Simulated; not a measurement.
# Angle-resolved view of monolayer T-SiTe2, part 3 of 3

Wanted: the bands by layer, the work function or ionisation potential, and valence spectra of monolayer T-SiTe2.

DFT, r2SCAN, plane-wave PAW, default files, scalar-relativistic (the session's first sound run).

So far, work function, upper face (eV): step 3 (bands by layer) 5.73.

## 4. With spin–orbit coupling

This step: DFT, r2SCAN, plane-wave PAW, default files, with spin-orbit coupling.

Spin–orbit coupling splits and shifts levels of heavy atoms, so the bands are solved again with spinors.

input.yaml reads:

```yaml
crystal:
  lattice:
    - [4.2799999999, 0.0, 0.0]
    - [-2.1399999999, 3.7065887281, 0.0]
    - [0.0, 0.0, 18.5563]
  atoms:
    - { symbol: Te, position: [0.3333333333, 0.6666666667, 0.5765897762] }
    - { symbol: Si, position: [0.0, 0.0, 0.5] }
    - { symbol: Te, position: [0.6666666667, 0.3333333333, 0.4234102238] }
kpoints:
  mp_grid: { grid: [6, 6, 1] }
  band_path:
    path:
      - [0.3333333333333, 0.3333333333333, 0.0]
      - [0.0, 0.0, 0.0]
      - [0.5, 0.0, 0.0]
      - [0.3333333333333, 0.3333333333333, 0.0]
    npoints: 20
scf:
  occupations: { method: fermi_dirac, width: 0.02 }
  n_extra_bands: 16
hamiltonian:
  xc: r2scan
  pseudopotentials: { kind: paw_fr }
output:
  forces: true
  write_potential: true
  volumetric_format: []
  fatbands: true
magnetization:
  noncollinear: true
  spin_orbit: true
```

Started as:

```console
$ dft run input.yaml --threads 2 --pin off --max-ram 4096MiB --backend cpu --events-out ev --progress --plain --runs-dir out
```

Numbers of over 12 decimals in the logs are rounded to 6 here.

The log of the run:

```text
[...]
non-collinear run that drives no moment, with spin-orbit: no starting moment large enough to seed its density (crystal.atoms[].spin), no starting occupations that ask for one, no magnetisation constraint and no magnetic field, so the semilocal B_xc is pinned to zero
Crystal: 3 atoms, lattice volume = 294.381 Å³
Basis set: ecut = 500 eV, 7489 PW (Γ), exchange–correlation on 128×128×576 points (64 copies of the dense FFT grid, shifted against one another)
Bands: 52, of which v1, the nominal top of the filled ones, is band 36 counted from 1 (35 counted from 0)
Symmetry: 12 space group operations + 12 with time reversal
[...]
k-points: 7 of 36
Projection manifold: j_resolved (fully-relativistic pseudo-atomic orbitals)
[...]
SCF iter   1: F=—  HF=-14604.757838 eV  |F-HF|=—  |Δ(HF+E_count)|=         —  Δρ=1.16e-2  dr2=4.00e-1  dr2_τ=9.19e-4  dr2_m=0.00e0 (ungated)  ethr=1.11e-3  |M|=0.00e0 ∫|m|=0.00e0 μB  |m|>n=0.0e0 m-floor=0.0e0 τ_xc=0.0e0  β_m=0.30  ⟨swp⟩=4.3  Hψ=1301  notcnv=0
[...]
spin=Noncollinear: Resta preconditioning applied to the charge; magnetization (m_x, m_y, m_z) channels mix plain (no charge-response kernel on spin).
SCF iter   2: F=—  HF=-14604.771189 eV  |F-HF|=—  |Δ(HF+E_count)|=   1.34e-2  Δρ=8.30e-3  dr2=1.90e-1  dr2_τ=2.27e-4  dr2_m=0.00e0 (ungated)  ethr=1.11e-3  |M|=0.00e0 ∫|m|=0.00e0 μB  |m|>n=0.0e0 m-floor=0.0e0 τ_xc=0.0e0  β_m=0.62  ⟨swp⟩=3.0  Hψ=249  notcnv=0
[...]
SCF iter   7: F=-14604.784826 eV  HF=-14604.784825 eV  |F-HF|=1.22e-7  |Δ(HF+E_count)|=   5.64e-6  Δρ=5.57e-6  dr2=9.42e-8  dr2_τ=1.18e-9  dr2_m=0.00e0 (ungated)  ethr=2.78e-10  |M|=0.00e0 ∫|m|=0.00e0 μB  |m|>n=0.0e0 m-floor=0.0e0 τ_xc=0.0e0  ⟨swp⟩=14.1  Hψ=1491  notcnv=0
SCF 1 converged in 7 iterations: F = -14604.784826 eV  dr2 = 9.42e-8
[...]
SCF converged after 7 iterations
Magnetization: |M| = 0.0000 μB,  M = (+0.0000, +0.0000, +0.0000) μB
Absolute magnetization: 0.0000 μB (∫|m|)
  site 0: m = (+0.0000, +0.0000, +0.0000) μB, |m| = 0.0000 μB  (R = 1.18 Å)
  site 1: m = (+0.0000, +0.0000, +0.0000) μB, |m| = 0.0000 μB  (R = 1.18 Å)
  site 2: m = (+0.0000, +0.0000, +0.0000) μB, |m| = 0.0000 μB  (R = 1.18 Å)
Free energy (F): -14604.784826 eV
[...]
Internal energy: -14604.782412 eV  (E = F + TS)
E sigma→0 (E₀):  -14604.783619 eV
Entropy (-TS):   -0.002414 eV (-0.805 meV/atom)
Fermi energy:    -1.755992 eV
[...]
--- Forces (eV/Å), atoms counted from 1 ---
  atom   1  Te     0.00000000    -0.00000000     0.10127042
  atom   2  Si     0.00000000     0.00000000     0.00000000
  atom   3  Te    -0.00000000     0.00000000    -0.10127042
  max |Σ_I F_I| component: 2.78e-17 eV/Å
--- Band table (eV; the first three rows and the last of 7) ---
  k-point 0: bands = [... 32 lower, -2.3208, -2.3208, -1.9443, -1.9443, -1.7413, -1.7413, 0.0168, 0.0168, ... 12 higher]
  k-point 1: bands = [... 32 lower, -2.3035, -2.3035, -1.8634, -1.8634, -0.6975, -0.6975, 0.7848, 0.7848, ... 12 higher]
  k-point 2: bands = [... 32 lower, -2.4764, -2.4764, -1.9133, -1.9133, -1.1394, -1.1394, 1.5545, 1.5545, ... 12 higher]
  k-point 6: bands = [... 32 lower, -2.1941, -2.1941, -2.0338, -2.0338, -0.2527, -0.2527, 2.6689, 2.6689, ... 12 higher]
```

Wall time 3.4 min (2 threads of Arm Neoverse V2, shared host); peak memory 2 GiB; 6.7 min of CPU time.

Numbers from this step:

```
free energy                                                         : -14604.7848 eV
energy at zero smearing                                             : -14604.7836 eV
smearing term TS                                                    : 0.002414 eV
Fermi energy                                                        : -1.756 eV
gap by band count                                                   : 0.07797 eV
gap on the path                                                     : 0.02 eV
ionisation potential, upper face                                    : 5.686 eV
upper vacuum level less the lowest empty level (Kohn–Sham affinity) : 5.666 eV
ionisation potential, lower face                                    : 5.686 eV
```

The electronic bands at the labelled points (eV, zero at the Fermi level; v1 is the highest filled band, c1 the lowest empty one):

| point | v4 | v3 | v2 | v1 | c1 | c2 | c3 | c4 |
| --- | --- | --- | --- | --- | --- | --- | --- | --- |
| K | -0.44 | -0.44 | -0.28 | -0.28 | 1.50 | 1.50 | 4.42 | 4.42 |
| halfway | -0.87 | -0.87 | -0.06 | -0.06 | 1.14 | 1.14 | 3.16 | 3.16 |
| Γ | -0.56 | -0.56 | -0.19 | -0.19 | 0.01 | 0.01 | 1.77 | 1.77 |
| halfway | -0.60 | -0.60 | -0.09 | -0.09 | 0.96 | 0.96 | 2.95 | 2.95 |
| M | -0.89 | -0.89 | -0.28 | -0.28 | 0.24 | 0.24 | 3.37 | 3.37 |
| halfway | -0.64 | -0.64 | -0.19 | -0.19 | 0.82 | 0.82 | 4.07 | 4.07 |
| K | -0.44 | -0.44 | -0.28 | -0.28 | 1.50 | 1.50 | 4.42 | 4.42 |

The path shows an indirect gap of 0.02 eV (valence top between K and Γ, conduction bottom at Γ). The least direct gap is 0.20 eV.

## 5. Spin texture

Spinor states on a small grid round the zone centre. With an inversion centre and no moments every level is a pair of opposite spins, so no net spin is expected.

input.yaml, the sections that differ from step 4:

```yaml
kpoints:
  mp_grid: { grid: [6, 6, 1] }
  band_path:
    path:
      - [-0.1021775, -0.0373996, 0.0]
      - [-0.0766331, -0.0501717, 0.0]
      - [-0.0510887, -0.0629439, 0.0]
      - [-0.0255444, -0.0757161, 0.0]
      - [0.0, -0.0884883, 0.0]
      - [0.0255444, -0.1012605, 0.0]
      # [... 73 more points ...]
      - [0.0766331, 0.0501717, 0.0]
      - [0.1021775, 0.0373996, 0.0]
    npoints: 1
# crystal, scf, hamiltonian, output, magnetization: as in step 4
```

The log of the run:

```text
[...]
Crystal: 3 atoms, lattice volume = 294.381 Å³
Basis set: ecut = 500 eV, 7489 PW (Γ), exchange–correlation on 128×128×576 points (64 copies of the dense FFT grid, shifted against one another)
Bands: 52, of which v1, the nominal top of the filled ones, is band 36 counted from 1 (35 counted from 0)
Symmetry: 12 space group operations + 12 with time reversal
[...]
k-points: 7 of 36
Projection manifold: j_resolved (fully-relativistic pseudo-atomic orbitals)
[...]
SCF iter   7: F=-14604.784826 eV  HF=-14604.784825 eV  |F-HF|=1.22e-7  |Δ(HF+E_count)|=   5.64e-6  Δρ=5.57e-6  dr2=9.42e-8  dr2_τ=1.18e-9  dr2_m=0.00e0 (ungated)  ethr=2.78e-10  |M|=0.00e0 ∫|m|=0.00e0 μB  |m|>n=0.0e0 m-floor=0.0e0 τ_xc=0.0e0  ⟨swp⟩=14.1  Hψ=1491  notcnv=0
SCF 1 converged in 7 iterations: F = -14604.784826 eV  dr2 = 9.42e-8
[...]
SCF converged after 7 iterations
Magnetization: |M| = 0.0000 μB,  M = (+0.0000, +0.0000, +0.0000) μB
Absolute magnetization: 0.0000 μB (∫|m|)
  site 0: m = (+0.0000, +0.0000, +0.0000) μB, |m| = 0.0000 μB  (R = 1.18 Å)
  site 1: m = (+0.0000, +0.0000, +0.0000) μB, |m| = 0.0000 μB  (R = 1.18 Å)
  site 2: m = (+0.0000, +0.0000, +0.0000) μB, |m| = 0.0000 μB  (R = 1.18 Å)
Free energy (F): -14604.784826 eV
[...]
Internal energy: -14604.782412 eV  (E = F + TS)
E sigma→0 (E₀):  -14604.783619 eV
Entropy (-TS):   -0.002414 eV (-0.805 meV/atom)
Fermi energy:    -1.755992 eV
[...]
--- Forces (eV/Å), atoms counted from 1 ---
  atom   1  Te     0.00000000    -0.00000000     0.10127042
  atom   2  Si     0.00000000     0.00000000     0.00000000
  atom   3  Te    -0.00000000     0.00000000    -0.10127042
  max |Σ_I F_I| component: 2.78e-17 eV/Å
--- Band table (eV; the first three rows and the last of 7) ---
  k-point 0: bands = [... 32 lower, -2.3208, -2.3208, -1.9443, -1.9443, -1.7413, -1.7413, 0.0168, 0.0168, ... 12 higher]
  k-point 1: bands = [... 32 lower, -2.3035, -2.3035, -1.8634, -1.8634, -0.6975, -0.6975, 0.7848, 0.7848, ... 12 higher]
  k-point 2: bands = [... 32 lower, -2.4764, -2.4764, -1.9133, -1.9133, -1.1394, -1.1394, 1.5545, 1.5545, ... 12 higher]
  k-point 6: bands = [... 32 lower, -2.1941, -2.1941, -2.0338, -2.0338, -0.2527, -0.2527, 2.6689, 2.6689, ... 12 higher]
```

It took 3.8 min on 2 threads; peak memory 2.2 GiB.

The spin that the program lists for each member of a degenerate pair is arbitrary, and the pair's sum vanishes, so no texture is drawn.

## 6. Results

| Property | Result |
| --- | --- |
| work function | 5.73 eV |

What this shows: The Fermi level of monolayer T-SiTe2 lies 5.73 eV below the vacuum. At 21.2 eV the valence spectrum has its highest listed peaks within 10.8 eV at 0.3 eV (Te 5p), 2.1 eV (Te 5p), 3.0 eV (Te 5p) and 3.5 eV (Te 5p). At 1486.7 eV the valence spectrum has its highest listed peaks within 13 eV at 0.3 eV (Te 5p), 2.1 eV (Te 5p), 3.0 eV (Te 5p), 3.5 eV (Te 5p) and 10.4 eV (Te 5s). The shell named is the one with most of the intensity, cross sections included, not always the one with most states there. In the main run, from 1486.7 eV towards hard X-rays the Te 5s share grows by 21 points, as its cross section falls more slowly with photon energy than those of the shells it gains on. The in-plane lattice is the parent's, not this functional's own. Where the run itself named no band edges, the ionisation potential and affinity are read from the edges along the path. Small or evenly spaced maxima in the DOS and spectra can be ripples of the k-mesh.

[Logs are printed without paths, hosts, clocks, repeated set-up lines and the standing remarks that a program may print on its own settings, such as how far it seeks lower states.]

[Hosts, paths, dates, database ids (printed as entryN), source tags and the programs' standing remarks are cut or masked in the printed files.]

[Maps of the electrostatic potential energy from the program leave out the sawtooth potential of an applied field or a dipole correction, so their vacuum need not be flat; work functions include it.]
